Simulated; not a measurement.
# Direct or indirect: RbBr (Fm-3m)

```
Rb Br
1.0
     0.00000    3.42700    3.42700
     3.42700    0.00000    3.42700
     3.42700    3.42700    0.00000
Rb Br
1 1
Direct
  0.00000 0.00000 0.00000
  0.50000 0.50000 0.50000
```

Method: PBE, independent particles, without spin-orbit coupling, line width 0.1 eV (Gaussian). The band structure gives a fundamental gap of 4.36 eV. The spectrum of vertical transitions near the edge:

| E (eV) | Im ε, E ∥ xyz |
| --- | --- |
| 3.90 | 0.00 |
| 4.02 | 0.00 |
| 4.14 | 0.00 |
| 4.26 | 0.01 |
| 4.38 | 0.11 |
| 4.50 | 0.28 |
| 4.62 | 0.40 |
| 4.74 | 0.48 |
| 4.86 | 0.55 |
| 4.98 | 0.61 |
| 5.10 | 0.66 |
| 5.22 | 0.72 |
| 5.34 | 0.77 |
| 5.46 | 0.82 |
| 5.58 | 0.88 |

(1) Is the gap direct or indirect, and about where do vertical transitions set in?

## Answers

(1) Direct: the band path has its least direct gap at the fundamental one, 4.36 eV, and the curves rise from there. Lines are broadened by 0.1 eV, which spreads the edge.

Measured cost of the runs behind these results (PBE, RbBr, 2 atoms, k-mesh 6×6×6, cutoff 420 eV), all on 2 threads of Arm Neoverse V2, shared host:

| run | dense mesh | wall time |
| --- | --- | --- |
| SCF and bands | – | 1.7 s |
| SCF and optical response | 8×8×8 | 14 s |

[Logs are printed without paths, hosts, clocks, repeated set-up lines and the standing remarks that a program may print on its own settings, such as how far it seeks lower states.]
